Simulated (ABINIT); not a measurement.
CaO (Fm-3m), treated twice.

The structure is cubic, space group Fm-3m (No. 225). Conventional cell: a = 4.807 Å, b = 4.807 Å, c = 4.807 Å, α = 90.00°, β = 90.00°, γ = 90.00°. Ca has 6 O at 2.40 Å nearest. Nearest to O lie 6 Ca at 2.40 Å. Farther neighbours and most contacts between anions are not listed.

```cif
data_structure
_symmetry_space_group_name_H-M 'P 1'
_symmetry_Int_Tables_number 1
_cell_length_a 3.3991
_cell_length_b 3.3991
_cell_length_c 3.3991
_cell_angle_alpha 60.000
_cell_angle_beta 60.000
_cell_angle_gamma 60.000
_cell_volume 27.77
loop_
_atom_site_label
_atom_site_type_symbol
_atom_site_fract_x
_atom_site_fract_y
_atom_site_fract_z
_atom_site_occupancy
Ca1 Ca 0.00000 0.00000 0.00000 1
O2 O 0.50000 0.50000 0.50000 1
```

The cell and positions are those that the Materials Project relaxed with its own functionals (PBE, PBE+U or r2SCAN), kept fixed.

The first (ABINIT, G0W0 on PBE, norm-conserving files, 4×4×4 mesh, 41 bands, screening to 130.6 eV, Godby-Needs plasmon pole) moved the gap on the mesh from 3.66 eV to 5.72 eV.

**Question.** What gap does the second give (ABINIT, evGW on PBE, norm-conserving files, 4×4×4 mesh, 41 bands, screening to 130.6 eV, Godby-Needs plasmon pole, carried to self-consistency)?

6.91 eV, that is +1.19 eV from the first. Updating W too weakens the screening and widens the gap further.

The 4×4×4 mesh is coarse for this cell, which bears on the long-range parts of exchange and screening.

In the updated screening the q = 0 part is built from Kohn-Sham bands under a rigid shift, the other q from the quasiparticle levels.

Wall times in the study that this comes from, which may hold more runs than are used here (ABINIT, PBE, CaO, 2 atoms, cutoff 36 Ha), all on 4 MPI ranks of Arm Neoverse V1, shared host:

| run | k-mesh | bands | screening cutoff | frequencies | runs | wall time |
| --- | --- | --- | --- | --- | --- | --- |
| SCF | 8×8×8 | – | – | – | 1 | 9.9 s |
| states at fixed density | 4×4×4 | 45 | – | – | 1 | 5.9 s |
| screening | 4×4×4 | 41 | 4.8 Ha | plasmon pole | 1 | 5.9 s |
| G0W0 self-energy | 4×4×4 | 41 | 4.8 Ha | plasmon pole | 1 | 3.4 s |
| screening, one cycle | 4×4×4 | 41 | 4.8 Ha | plasmon pole | 8 | 2.7 to 5.5 s each |
| evGW self-energy, one cycle | 4×4×4 | 41 | 4.8 Ha | plasmon pole | 4 | 23 s each |

Each time is that of one step. Some steps read the files of earlier runs, which need not all be listed here.

[Paths, hosts, dates, memory and timing lines, banners, echoed tables and standing remarks are left out of the program output.]

[Logs are printed without paths, hosts, clocks, repeated set-up lines and the standing remarks that a program may print on its own settings, such as how far it seeks lower states.]

[Runs of the session that timed out or met a known fault of the program may be left out.]

[Hosts, paths, dates, database ids (printed as entryN), source tags and the programs' standing remarks are cut or masked in the printed files.]

[G0W0 gaps are taken among the corrected bands and points alone; a level outside them can change the order at an edge.]

[Where the unnamed code stands beside ABINIT at settings called matched, ABINIT's density can come from a denser mesh and the files from another edition; pairs whose starting gaps differed by over 0.03 eV were left out, so agreement reads better than it is.]
